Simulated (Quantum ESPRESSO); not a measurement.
# Collinear magnetic orders of CeSb with Quantum ESPRESSO

Does CeSb prefer parallel or opposed moments?

Method: PBE with U = 6 eV on Ce f (atomic projectors); plane waves with SSSP 1.3 efficiency PBE potentials, no spin-orbit coupling, in Quantum ESPRESSO 7.5.

The database entry behind the starting cell differs from later determinations by our own check (about 0.3 % short), so it need not match the best structure at ambient conditions.

## Step 1: Starting point

The structure is cubic, space group Fm-3m (No. 225). Conventional cell: a = 6.399 Å, b = 6.399 Å, c = 6.399 Å, α = 90.00°, β = 90.00°, γ = 90.00°. Nearest to Ce lie 6 Sb at 3.20 Å. Nearest to Sb lie 6 Ce at 3.20 Å. Farther neighbours are not listed.

Structure file:

```cif
data_structure
_symmetry_space_group_name_H-M 'P 1'
_symmetry_Int_Tables_number 1
_cell_length_a 4.5248
_cell_length_b 4.5248
_cell_length_c 4.5248
_cell_angle_alpha 60.000
_cell_angle_beta 60.000
_cell_angle_gamma 60.000
_cell_volume 65.51
loop_
_atom_site_label
_atom_site_type_symbol
_atom_site_fract_x
_atom_site_fract_y
_atom_site_fract_z
_atom_site_occupancy
Ce1 Ce 0.00000 0.00000 0.00000 1
Sb2 Sb 0.50000 0.50000 0.50000 1
```

The cell comes from the Crystallography Open Database.

## Step 2: Run 1 (ferro +)

The signs are those of the starting moments on the seeded atoms, the atoms that are given a moment.

pw.in

```
&CONTROL
  calculation = 'scf'
  prefix = 'pwscf'
  outdir = './tmp'
  pseudo_dir = './pseudo'
  disk_io = 'nowf'
/
&SYSTEM
  ibrav = 0
  celldm(1) = 8
  nat = 2
  ntyp = 2
  ecutwfc = 50
  ecutrho = 400
  nbnd = 21
  occupations = 'smearing'
  smearing = 'fd'
  degauss = 0.00734986
  nspin = 2
  starting_magnetization(1) = 0.0833
  starting_magnetization(2) = 0
/
&ELECTRONS
  conv_thr = 4d-09
  electron_maxstep = 150
  mixing_beta = 0.3
/
ATOMIC_SPECIES
Ce    140.1160 Ce.paw.z_12.atompaw.wentzcovitch.v1.2.upf
Sb    121.7600 sb_pbe_v1.4.uspp.F.UPF
CELL_PARAMETERS alat
   0.0000000000000    0.7557723419675    0.7557723419675
   0.7557723419675    0.0000000000000    0.7557723419675
   0.7557723419675    0.7557723419675    0.0000000000000
ATOMIC_POSITIONS crystal
Ce      0.0000000000    0.0000000000    0.0000000000
Sb      0.5000000000    0.5000000000    0.5000000000
K_POINTS automatic
12 12 12 0 0 0
HUBBARD {atomic}
U Ce-4f 6.0000
```

Command:

```sh
$ OMP_NUM_THREADS=1 mpirun -n 4 pw.x -nk 4 -in pw.in > pw.out
```

The program printed:

```text
Program PWSCF v.7.5 starts

     file Ce.paw.z_12.atompaw.wentzcovitch.v1.2.upf: wavefunction(s)  6S 0P 5D 0D 4F 0F renormalized
     Message from routine setup:
     using ibrav=0 with symmetry is DISCOURAGED, use correct ibrav instead

     K-points division:     npool     =       4
     Subspace diagonalization in iterative solution of the eigenvalue problem:

     G-vector sticks info
     --------------------
     sticks:   dense  smooth     PW     G-vecs:    dense   smooth      PW
     Sum        2017    1015    301                59679    21187    3479

     Using Slab Decomposition

     bravais-lattice index     =            0
     lattice parameter (alat)  =       8.0000  a.u.
     unit-cell volume          =     442.0516 (a.u.)^3
     number of atoms/cell      =            2
     number of atomic types    =            2
     number of electrons       =        27.00
     number of Kohn-Sham states=           21
     kinetic-energy cutoff     =      50.0000  Ry
     charge density cutoff     =     400.0000  Ry
     scf convergence threshold =      4.0E-09
     mixing beta               =       0.3000
     number of iterations used =            8  plain     mixing
     Exchange-correlation=  SLA  PW   PBX  PBC
                           (   1   4   3   4   0   0   0)
     Hubbard projectors: atomic
     Hubbard parameters of DFT+U (Dudarev formulation) in eV:
     U(Ce-4f) =  6.0000

     Internal variables: lda_plus_u =T, lda_plus_u_kind = 0

     Internal variables: orbital_resolved =F, hub_pot_fix =F, apply_U = F

     celldm(1)=   8.000000  celldm(2)=   0.000000  celldm(3)=   0.000000
     celldm(4)=   0.000000  celldm(5)=   0.000000  celldm(6)=   0.000000

     crystal axes: (cart. coord. in units of alat)
               a(1) = (   0.000000   0.755772   0.755772 )
               a(2) = (   0.755772   0.000000   0.755772 )
               a(3) = (   0.755772   0.755772   0.000000 )

     reciprocal axes: (cart. coord. in units 2 pi/alat)
               b(1) = ( -0.661575  0.661575  0.661575 )
               b(2) = (  0.661575 -0.661575  0.661575 )
               b(3) = (  0.661575  0.661575 -0.661575 )

     PseudoPot. # 1 for Ce read from file:
     Ce.paw.z_12.atompaw.wentzcovitch.v1.2.upf
     Pseudo is Projector augmented-wave + core cor, Zval = 12.0
     Generated using ATOMPAW code
     Shape of augmentation charge: BESSEL
     Using radial grid of 1102 points,  8 beta functions with:
                l(1) =   0
                l(2) =   0
                l(3) =   1
                l(4) =   1
                l(5) =   2
                l(6) =   2
                l(7) =   3
                l(8) =   3
     Q(r) pseudized with 0 coefficients

     PseudoPot. # 2 for Sb read from file:
     sb_pbe_v1.4.uspp.F.UPF
     Pseudo is Ultrasoft + core correction, Zval = 15.0
     Generated by new atomic code, or converted to UPF format
     Using radial grid of  891 points,  6 beta functions with:
                l(1) =   0
                l(2) =   0
                l(3) =   1
                l(4) =   1
                l(5) =   2
                l(6) =   2
     Q(r) pseudized with  8 coefficients,  rinner =    1.350   1.350   1.350
                                                       1.350   1.350

     atomic species   valence    mass     pseudopotential
     Ce               12.00   140.11600     Ce( 1.00)
     Sb               15.00   121.76000     Sb( 1.00)

     Starting magnetic structure
     atomic species   magnetization
     Ce              0.083
     Sb              0.000

     48 Sym. Ops., with inversion, found

   Cartesian axes

     site n.     atom                  positions (alat units)
         1        Ce     tau(   1) = (   0.0000000   0.0000000   0.0000000  )
         2        Sb     tau(   2) = (   0.7557723   0.7557723   0.7557723  )

     number of k points=    72  Fermi-Dirac smearing, width (Ry)=  0.0073
                       cart. coord. in units 2pi/alat
        k(    1) = (   0.0000000   0.0000000   0.0000000), wk =   0.0005787
        k(    2) = (   0.0551312   0.0551312  -0.0551312), wk =   0.0046296
        k(    3) = (   0.1102625   0.1102625  -0.1102625), wk =   0.0046296
        k(    4) = (   0.1653937   0.1653937  -0.1653937), wk =   0.0046296
        k(    5) = (   0.2205250   0.2205250  -0.2205250), wk =   0.0046296
        [... 67 further k-points ...]

     Dense  grid:    59679 G-vectors     FFT dimensions: (  60,  60,  60)

     Smooth grid:    21187 G-vectors     FFT dimensions: (  40,  40,  40)

     Check: negative core charge=   -0.000001
     Generating pointlists ...
     new r_m :   0.3118 (alat units)  2.4940 (a.u.) for type    1
     new r_m :   0.3118 (alat units)  2.4940 (a.u.) for type    2

     Initial potential from superposition of free atoms

     starting charge      25.9930, renormalised to      27.0000

     STARTING HUBBARD OCCUPATIONS:

     =================== HUBBARD OCCUPATIONS ===================
     ------------------------ ATOM    1 ------------------------
     Tr[ns(  1)] (up, down, total) =   1.00000  0.00000  1.00000
     Atomic magnetic moment for atom   1 =   1.00000
     [... lines left out ...]
     Number of occupied Hubbard levels =    1.0000

     Atomic wfc used for Hubbard projectors are NOT orthogonalized

     Starting wfcs are   41 randomized atomic wfcs
     Checking if some PAW data can be deallocated...

     Self-consistent Calculation

     iteration #  1     ecut=    50.00 Ry     beta= 0.30
     Davidson diagonalization with overlap
     ethr =  1.00E-02,  avg # of iterations =  2.0

     =================== HUBBARD OCCUPATIONS ===================
     ------------------------ ATOM    1 ------------------------
     Tr[ns(  1)] (up, down, total) =   0.08744  0.05066  0.13811
     Atomic magnetic moment for atom   1 =   0.03678
     [... lines left out ...]
     Number of occupied Hubbard levels =    0.1381

     total energy              =    -666.90062403 Ry
     estimated scf accuracy    <       0.90921204 Ry

     total magnetization       =     0.19 Bohr mag/cell
     absolute magnetization    =     0.24 Bohr mag/cell

     iteration #  2     ecut=    50.00 Ry     beta= 0.30
     Davidson diagonalization with overlap
     ethr =  3.37E-03,  avg # of iterations =  2.1

     total energy              =    -666.93245688 Ry
     estimated scf accuracy    <       0.11441372 Ry

     total magnetization       =     0.73 Bohr mag/cell
     absolute magnetization    =     0.76 Bohr mag/cell

     iteration #  3     ecut=    50.00 Ry     beta= 0.30
     Davidson diagonalization with overlap
     ethr =  4.24E-04,  avg # of iterations =  7.4

     negative rho (up, down):  0.000E+00 1.448E-04

     total energy              =    -666.94689697 Ry
     estimated scf accuracy    <       0.03764651 Ry

     total magnetization       =     0.81 Bohr mag/cell
     absolute magnetization    =     0.86 Bohr mag/cell

     [... further iterations left out ...]

     iteration # 23     ecut=    50.00 Ry     beta= 0.30
     Davidson diagonalization with overlap
     ethr =  4.04E-09,  avg # of iterations =  1.0

     negative rho (up, down):  0.000E+00 3.280E-03

     total energy              =    -666.95835919 Ry
     estimated scf accuracy    <       0.00000472 Ry

     total magnetization       =     0.82 Bohr mag/cell
     absolute magnetization    =     0.86 Bohr mag/cell

     iteration # 24     ecut=    50.00 Ry     beta= 0.30
     Davidson diagonalization with overlap
     ethr =  4.04E-09,  avg # of iterations =  1.2

     negative rho (up, down):  0.000E+00 3.259E-03

     total energy              =    -666.95835887 Ry
     estimated scf accuracy    <       0.00000173 Ry

     total magnetization       =     0.82 Bohr mag/cell
     absolute magnetization    =     0.87 Bohr mag/cell

     iteration # 25     ecut=    50.00 Ry     beta= 0.30
     Davidson diagonalization with overlap
     ethr =  4.04E-09,  avg # of iterations =  1.1

     negative rho (up, down):  0.000E+00 3.267E-03

     total energy              =    -666.95835958 Ry
     estimated scf accuracy    <       0.00000001 Ry

     total magnetization       =     0.82 Bohr mag/cell
     absolute magnetization    =     0.87 Bohr mag/cell

     iteration # 26     ecut=    50.00 Ry     beta= 0.30
     Davidson diagonalization with overlap
     ethr =  5.42E-11,  avg # of iterations =  5.5

     negative rho (up, down):  0.000E+00 3.272E-03

     Magnetic moment per site  (integrated on atomic sphere of radius R)
     atom   1 (R=0.312)  charge=  9.4108  magn=  0.7802
     atom   2 (R=0.312)  charge= 13.5899  magn= -0.0206

     End of self-consistent calculation

     =================== HUBBARD OCCUPATIONS ===================
     ------------------------ ATOM    1 ------------------------
     Tr[ns(  1)] (up, down, total) =   0.84413  0.05549  0.89961
     Atomic magnetic moment for atom   1 =   0.78864
     [... lines left out ...]
     Number of occupied Hubbard levels =    0.8996

     Number of k-points >= 100: set verbosity='high' to print the bands.

     the Fermi energy is    10.9432 ev

!    total energy              =    -666.95835959 Ry
     estimated scf accuracy    <          3.4E-09 Ry
     smearing contrib. (-TS)   =      -0.01436354 Ry
     internal energy E=F+TS    =    -666.94399605 Ry

     The total energy is F=E-TS. E is the sum of the following terms:
     one-electron contribution =     -95.64580804 Ry
     hartree contribution      =      63.41847211 Ry
     xc contribution           =     -57.75735702 Ry
     ewald contribution        =    -172.35001106 Ry
     Hubbard energy            =       0.16289941 Ry
     one-center paw contrib.   =    -404.77219146 Ry

     total magnetization       =     0.82 Bohr mag/cell
     absolute magnetization    =     0.87 Bohr mag/cell

     convergence has been achieved in  26 iterations

=------------------------------------------------------------------------------=
   JOB DONE.
=------------------------------------------------------------------------------=
```

Elapsed: 2.2 min, on 4 MPI ranks of Arm Neoverse V1, shared host; peak memory 1.1 GiB; 8.8 min of CPU time.

Spin moment in the atom's sphere by atom:

```
atom  spin moment in the atom's sphere (μB)
 Ce1                                  0.780
 Sb2                                 -0.021
```

This step gave:

* smearing term TS: 0.1954 eV
* magnetization: 0.818 μB
* absolute magnetization: 0.866 μB
* final state: ferromagnetic

(Continued in part 2 of 2.)

[Logs and program files are shortened in this print: banners, set-up blocks, solver, clock and traceback lines can be left out without a mark of their own.]

[Logs are printed without paths, hosts, clocks, repeated set-up lines and the standing remarks that a program may print on its own settings, such as how far it seeks lower states.]

[Hosts, paths, dates, database ids (printed as entryN), source tags and the programs' standing remarks are cut or masked in the printed files.]

[Where a cell is said to come from a database of computed structures, the database is the Materials Project.]
